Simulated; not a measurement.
## Charge state 0 of Li_i (7-fold void) in Li3VO4 (Pmn2_1)

How does the lattice of Li3VO4 (Pmn2_1) respond to Li_i (7-fold void) at charge 0, and which states lie at the filling edge? The model is a cell of 64 host atoms with 1 Li put in.

Program: an electronic-structure code. Level of theory: plane-wave PAW DFT, PBEsol and r2SCAN; relaxation and single points of a defect supercell. Results are calculated unless marked as measured.

Report form: the programs' logs are mostly left out.

### 1. Set-up

The cell holds 65 atoms: 25 Li, 8 V and 32 O. Its edges and angles: a = 9.648 Å, b = 9.648 Å, c = 9.648 Å, α = 98.7°, β = 111.7°, γ = 118.7°. It derives from Li3VO4 (space group Pmn2_1). Nearest the centre at fractional (0.656, 0.388, 0.268): Li65 at 0.00 Å, O37 at 2.05 Å, Li4 at 2.06 Å, Li15 at 2.06 Å, O47 at 2.07 Å, O51 at 2.07 Å, Li23 at 2.08 Å, V28 at 2.27 Å.

The host's dielectric constants go in as inputs: (3.25, 3.13, 3.33) for the electrons alone, (6.65, 6.29, 7.70) with the ions, from a response run on this crystal (DFPT, PBEsol) at that run's own cell.

The cell's shortest repeat is 9.6 Å.

Spin is on, and the cell's moment is fixed at 1 μB.

### 2. Relaxation, PBEsol

Random displacements of about 0.05 Å break the site symmetry at the start, so that the relaxation can reach a distorted minimum if there is one. Forces are taken at one point at (¼, ¼, ¼). The electron count is odd, so at least one spin is unpaired; this run locks the moment at 1 μB.

The input, q0_M1.relax/input.yaml:

```yaml
crystal:
  lattice:
    - [-6.28601216, 5.41796067, 4.92165736]
    - [6.28601216, -5.41796067, 4.92165736]
    - [6.28601216, 5.41796067, -4.92165736]
  atoms:
    - { symbol: Li, position: [0.33914451, 0.12883353, 0.45779915] }
    - { symbol: Li, position: [0.33914451, 0.62883353, 0.95779915] }
    - { symbol: Li, position: [0.83914451, 0.12883353, 0.95779915] }
    - { symbol: Li, position: [0.83914451, 0.62883353, 0.45779915] }
    - { symbol: Li, position: [0.42103438, 0.38134536, 0.29220085] }
    - { symbol: Li, position: [0.42103438, 0.88134536, 0.79220085] }
    - { symbol: Li, position: [0.92103438, 0.38134536, 0.79220085] }
    - { symbol: Li, position: [0.92103438, 0.88134536, 0.29220085] }
    - { symbol: Li, position: [0.42103438, 0.12883353, 0.03968902] }
    - { symbol: Li, position: [0.42103438, 0.62883353, 0.53968902] }
    - { symbol: Li, position: [0.92103438, 0.12883353, 0.53968902] }
    - { symbol: Li, position: [0.92103438, 0.62883353, 0.03968902] }
    - { symbol: Li, position: [0.33914451, 0.38134536, 0.71031098] }
    - { symbol: Li, position: [0.33914451, 0.88134536, 0.21031098] }
    - { symbol: Li, position: [0.83914451, 0.38134536, 0.21031098] }
    - { symbol: Li, position: [0.83914451, 0.88134536, 0.71031098] }
    - { symbol: Li, position: [0.08861835, 0.25533765, 0.33328069] }
    - { symbol: Li, position: [0.08861835, 0.75533765, 0.83328069] }
    - { symbol: Li, position: [0.58861835, 0.25533765, 0.83328069] }
    - { symbol: Li, position: [0.58861835, 0.75533765, 0.33328069] }
    - { symbol: Li, position: [0.17205696, 0.25533765, 0.91671931] }
    - { symbol: Li, position: [0.17205696, 0.75533765, 0.41671931] }
    - { symbol: Li, position: [0.67205696, 0.25533765, 0.41671931] }
    - { symbol: Li, position: [0.67205696, 0.75533765, 0.91671931] }
    - { symbol: V, position: [0.08546854, 0.00052658, 0.08494196] }
    - { symbol: V, position: [0.08546854, 0.50052658, 0.58494196] }
    - { symbol: V, position: [0.58546854, 0.00052658, 0.58494196] }
    - { symbol: V, position: [0.58546854, 0.50052658, 0.08494196] }
    - { symbol: V, position: [0.16558462, 0.00052658, 0.66505804] }
    - { symbol: V, position: [0.16558462, 0.50052658, 0.16505804] }
    - { symbol: V, position: [0.66558462, 0.00052658, 0.16505804] }
    - { symbol: V, position: [0.66558462, 0.50052658, 0.66505804] }
    - { symbol: O, position: [0.21519257, 0.1676592, 0.27234663] }
    - { symbol: O, position: [0.21519257, 0.6676592, 0.77234663] }
    - { symbol: O, position: [0.71519257, 0.1676592, 0.77234663] }
    - { symbol: O, position: [0.71519257, 0.6676592, 0.27234663] }
    - { symbol: O, position: [0.41314872, 0.32682811, 0.08632061] }
    - { symbol: O, position: [0.41314872, 0.82682811, 0.58632061] }
    - { symbol: O, position: [0.91314872, 0.32682811, 0.58632061] }
    - { symbol: O, position: [0.91314872, 0.82682811, 0.08632061] }
    - { symbol: O, position: [0.21519257, 0.44284594, 0.54753337] }
    - { symbol: O, position: [0.21519257, 0.94284594, 0.04753337] }
    - { symbol: O, position: [0.71519257, 0.44284594, 0.04753337] }
    - { symbol: O, position: [0.71519257, 0.94284594, 0.54753337] }
    - { symbol: O, position: [0.14531257, 0.44284594, 0.97765337] }
    - { symbol: O, position: [0.14531257, 0.94284594, 0.47765337] }
    - { symbol: O, position: [0.64531257, 0.44284594, 0.47765337] }
    - { symbol: O, position: [0.64531257, 0.94284594, 0.97765337] }
    - { symbol: O, position: [0.14531257, 0.1676592, 0.70246663] }
    - { symbol: O, position: [0.14531257, 0.6676592, 0.20246663] }
    - { symbol: O, position: [0.64531257, 0.1676592, 0.20246663] }
    - { symbol: O, position: [0.64531257, 0.6676592, 0.70246663] }
    - { symbol: O, position: [0.37002561, 0.05452162, 0.81550399] }
    - { symbol: O, position: [0.37002561, 0.55452162, 0.31550399] }
    - { symbol: O, position: [0.87002561, 0.05452162, 0.31550399] }
    - { symbol: O, position: [0.87002561, 0.55452162, 0.81550399] }
    - { symbol: O, position: [0.48901763, 0.05452162, 0.43449601] }
    - { symbol: O, position: [0.48901763, 0.55452162, 0.93449601] }
    - { symbol: O, position: [0.98901763, 0.05452162, 0.93449601] }
    - { symbol: O, position: [0.98901763, 0.55452162, 0.43449601] }
    - { symbol: O, position: [0.49050749, 0.32682811, 0.66367939] }
    - { symbol: O, position: [0.49050749, 0.82682811, 0.16367939] }
    - { symbol: O, position: [0.99050749, 0.32682811, 0.16367939] }
    - { symbol: O, position: [0.99050749, 0.82682811, 0.66367939] }
    - { symbol: Li, position: [0.655866, 0.388351, 0.267515] }
  host:
    repeats: [1, 1, 1]
    atoms:
      - { symbol: Li, position: [0.33914451, 0.12883353, 0.45779915] }
      - { symbol: Li, position: [0.33914451, 0.62883353, 0.95779915] }
      # ... 62 more atoms of the perfect host
basis:
  ecutwfc: 420
  xc_grid: 2
hamiltonian:
  xc: pbesol
kpoints:
  mp_grid: { grid: [1, 1, 1], shift: [0.25, 0.25, 0.25] }
magnetization:
  spin_polarized: true
  initial_magnetization: 1
  spin_locking: { lock_magnetization: hard }
scf:
  occupations: { method: fixed }
  max_iter: 80
output:
  forces: true
  charged_corrections:
    epsilon: [3.25, 3.13, 3.33]
    static_epsilon: [6.65, 6.29, 7.7]
    defect_position: [0.655866, 0.388351, 0.267515]
relax:
  f_tol: 0.02
  max_steps: 80
  random_displacement: { amplitude: 0.05, seed: 7270 }
checkpoint:
  write: "../q0_M1.relax.run"
  compress: false
  write_wavefunctions: true
  write_every: 100000
```

On the command line:

```bash
$ dft run input.yaml --threads 4 --pin off --max-ram 7536MiB --backend cpu --events-out ev --progress --plain --runs-dir out
```

Elapsed: 4.7 min, on 4 threads of Arm Neoverse V1, shared host; peak memory 2.2 GiB; 19 min of CPU time.

Relaxation path:

```
step  energy less that of the first step (eV)  largest force component (eV/Å)
   1                                   0.0000                          4.1090
   2                                  -1.5112                          1.8733
   3                                  -2.0683                          0.2107
   4                                  -2.0872                          0.0765
   5                                  -2.0877                          0.0529
   6                                  -2.0894                          0.0183
```

The atoms that moved most (Å, from the sites as typed, ahead of the random displacement, the mean shift of all atoms taken out):

```
atom      dx      dy      dz  length
Li23   0.001   0.222  -0.195   0.296
Li15  -0.153   0.010   0.195   0.248
 Li4   0.153   0.013   0.192   0.246
Li65  -0.001   0.165  -0.051   0.173
 O60   0.000  -0.116  -0.101   0.153
 O37   0.001   0.143   0.044   0.149
 O47  -0.106  -0.011   0.038   0.114
 O51   0.105  -0.011   0.039   0.113
```

The largest force component ends at 0.0183 eV/Å, within the tolerance of 0.02 eV/Å. The energy fell by 2.09 eV, counted from the randomly displaced start.

Neighbours of Li65 at the end:

```
atom  distance (Å)
 O51         1.881
 O47         1.882
 O37         2.050
 O60         2.203
Li23         2.217
 Li4         2.277
Li15         2.277
 Li9         2.479
 Li5         2.480
 V28         2.517
```

### 3. Single point on the relaxed structure

The relaxed structure is kept and the sampling changed to a 2×2×2 shifted mesh. This run also reports how far each state near the gap is spread, and the spin density at the nuclei.

The sampling is now a 2×2×2 shifted mesh.

The input, q0_M1.point/input.yaml:

```yaml
crystal:
  checkpoint: "../q0_M1.relax.run"
  host: checkpoint
basis:
  ecutwfc: 420
  xc_grid: 2
hamiltonian:
  xc: pbesol
kpoints:
  mp_grid: { grid: [2, 2, 2], shift: [0.5, 0.5, 0.5] }
magnetization:
  spin_polarized: true
  initial_magnetization: 1
  spin_locking: { lock_magnetization: hard }
scf:
  occupations: { method: fermi_dirac, width: 0.01 }
  max_iter: 80
output:
  forces: true
  eigenvalues: true
  charged_corrections:
    epsilon: [3.25, 3.13, 3.33]
    static_epsilon: [6.65, 6.29, 7.7]
    defect_position: [0.655866, 0.388351, 0.267515]
  eigenstates: { localisation: true }
  populations: true
  efg: {}
checkpoint:
  read: "../q0_M1.relax.run"
  write: "../q0_M1.point.run"
  compress: false
  write_wavefunctions: false
  write_every: 100000
```

It took 3.2 min on 4 threads; peak memory 3.7 GiB; 12 min of CPU time.

Under PBEsol at a 2×2×2 shifted mesh the largest force component on this structure is 0.10 eV/Å, so it isn't at rest in these settings.

From eigenstates.tsv, first k-point; energies on the run's zero. The participation number counts the atoms that a state is spread over, of 65; bands count from 0.

```
spin  band  energy (eV)  occupation  participation  largest share on  share
down   179        3.071        1.00           27.1               O58   0.08
down   180        3.087        1.00           23.8               O48   0.08
down   181        3.107        1.00           26.5               O33   0.07
down   182        3.119        1.00           20.2               O52   0.09
down   183        3.129        1.00           23.3               O43   0.09
down   184        3.159        1.00           16.8               O43   0.12
down   185        7.342        0.00            8.8               V30   0.21
down   186        7.354        0.00            7.1               V27   0.29
down   187        7.378        0.00            7.2               V27   0.33
down   188        7.396        0.00            9.7               V25   0.20
down   189        7.412        0.00            8.3               V29   0.22
  up   180        3.085        1.00           24.1               O48   0.08
  up   181        3.103        1.00           27.5               O33   0.06
  up   182        3.116        1.00           21.4               O52   0.09
  up   183        3.123        1.00           24.8               O60   0.08
  up   184        3.152        1.00           17.7               O37   0.11
  up   185        7.225        0.67           10.6               V28   0.15
  up   186        7.247        0.19            8.5               V28   0.28
  up   187        7.287        0.00           10.9               V28   0.22
  up   188        7.299        0.00            9.2               V26   0.23
  up   189        7.328        0.00            7.0               V31   0.26
  up   190        7.339        0.00           11.3               V27   0.23
```

Valence electrons by atom (Löwdin), nearest atoms first, with the excess over far atoms of the same element, which can also hold differences between inequivalent host sites (the log counts sites from 0):

```
atom  distance from the centre (Å)  electrons  excess
Li65                          0.17      2.269   0.007
 O37                          1.91      6.883   0.065
 O47                          1.95      6.897   0.079
 O51                          1.97      6.896   0.078
 O60                          2.28      6.875   0.057
 Li4                          2.29      2.259  -0.003
Li15                          2.30      2.259  -0.003
 V28                          2.35     11.716   0.029
```

The largest moments in the atoms' spheres: V28 0.22, V32 0.14, V31 0.14, V26 0.11, V25 0.04, V30 0.03 μB.

Contact couplings A = (2/3) μ0 ge μB gN μN ρs / (2S h), for each element's most abundant magnetic isotope:

```
atom  isotope  distance from the centre (Å)  contact spin density (e/Å³)  A (MHz)
 V28      51V                          2.35                       -0.215    -37.5
 V32      51V                          3.71                       -0.148    -25.8
 V31      51V                          3.72                       -0.147    -25.6
 V26      51V                          3.55                       -0.116    -20.2
 V25      51V                          4.32                      -0.0369     -6.4
 V30      51V                          5.06                      -0.0284     -5.0
 V29      51V                          5.05                      -0.0280     -4.9
 V27      51V                          5.19                      -0.0201     -3.5
 O60      17O                          2.28                       0.0201     -1.8
Li24      7Li                          5.29                      0.00650      1.7
```

### 4. Single point, r2SCAN

r2SCAN on the same structure is run to see how far the result rests on the functional, though not on the errors that semilocal functionals share; the sampling changes too, to one point at (¼, ¼, ¼), so differences hold both changes.

The sampling is now one point at (¼, ¼, ¼).

The input, q0_M1.r2scan/input.yaml:

```yaml
crystal:
  checkpoint: "../q0_M1.relax.run"
  host: checkpoint
basis:
  ecutwfc: 500
  xc_grid: 2
hamiltonian:
  xc: r2scan
kpoints:
  mp_grid: { grid: [1, 1, 1], shift: [0.25, 0.25, 0.25] }
magnetization:
  spin_polarized: true
  initial_magnetization: 1
  spin_locking: { lock_magnetization: hard }
scf:
  occupations: { method: fermi_dirac, width: 0.01 }
  max_iter: 80
output:
  forces: true
  eigenvalues: true
  charged_corrections:
    epsilon: [3.25, 3.13, 3.33]
    static_epsilon: [6.65, 6.29, 7.7]
    defect_position: [0.655866, 0.388351, 0.267515]
checkpoint:
  write: "../q0_M1.r2scan.run"
  compress: false
  write_wavefunctions: false
  write_every: 100000
```

It took 7.6 min on 4 threads; peak memory 2.7 GiB; 30 min of CPU time.

Under r2SCAN at one point at (¼, ¼, ¼) the largest force component on this structure is 0.24 eV/Å, so it isn't at rest in these settings. Filled and empty levels lie 0.05 eV apart, against 0.02 eV under PBEsol at the same k-points.

The largest moments in the atoms' spheres: V28 0.28, V32 0.16, V31 0.16, V26 0.12, V25 0.02, V27 0.01 μB.

From the caveats of place-levels on the PBEsol run of this state at a 2×2×2 shifted mesh, each cut to its opening words:

- charge 0 (1 μB): its displacements don't fall off away from the defect: farther atoms stand 0.06 Å off the host's places

### 5. Results

| Quantity | Value |
| --- | --- |
| charge | 0 |
| total moment | 1.00 μB, locked in the input |
| energy gained in the first finished relaxation of this state as set up | 2.09 eV, from the start as set up |
| largest displacement from the places given at the start (PBEsol) | 0.30 Å |
| neighbours of Li65 (PBEsol) | O 1.88, O 1.88, O 2.05, O 2.20, Li 2.22, Li 2.28, Li 2.28 Å |
| states at the filling edge | filled in part |
| largest moment in an atom's sphere | 0.22 μB on V28 |
| largest moment in an atom's sphere | 0.28 μB on V28 |

At charge 0 the cell relaxes by 2.09 eV from its start (a figure that depends in part on that start) in its first finished relaxation; after the last one (PBEsol) atoms stand up to 0.30 Å from the places given at the start. place-levels (PBEsol) holds charge 0 at 1 μB, and puts (+1/0) at 3.77 eV and (0/−1) at 4.06 eV (with band filling) above the valence top, with a gap of 4.05 eV. The energy fell by 2.089 eV from the randomly displaced start; against the sites as typed, Li23 ends farthest off, by 0.30 Å, once the mean shift is taken out. Under PBEsol at a 2×2×2 shifted mesh the largest force component on this structure is 0.10 eV/Å, so it isn't at rest in these settings. Under PBEsol at a 2×2×2 shifted mesh, some levels at the filling edge are filled in part, under a smearing of 0.01 eV. Keep in mind: PBEsol makes the gap too small and tends to spread out bound carriers; force components of up to 0.10 eV/Å remain in a run at the final settings.

[Logs are printed without paths, hosts, clocks, repeated set-up lines and the standing remarks that a program may print on its own settings, such as how far it seeks lower states.]

[Hosts, paths, dates, database ids (printed as entryN), source tags and the programs' standing remarks are cut or masked in the printed files.]

[A defect's name tells the site on which it was built; relaxed atoms can leave that site.]

[For some hosts the program warned that the k-mesh of the response run may be too coarse for force constants and the static dielectric constant; such warnings are not shown here.]
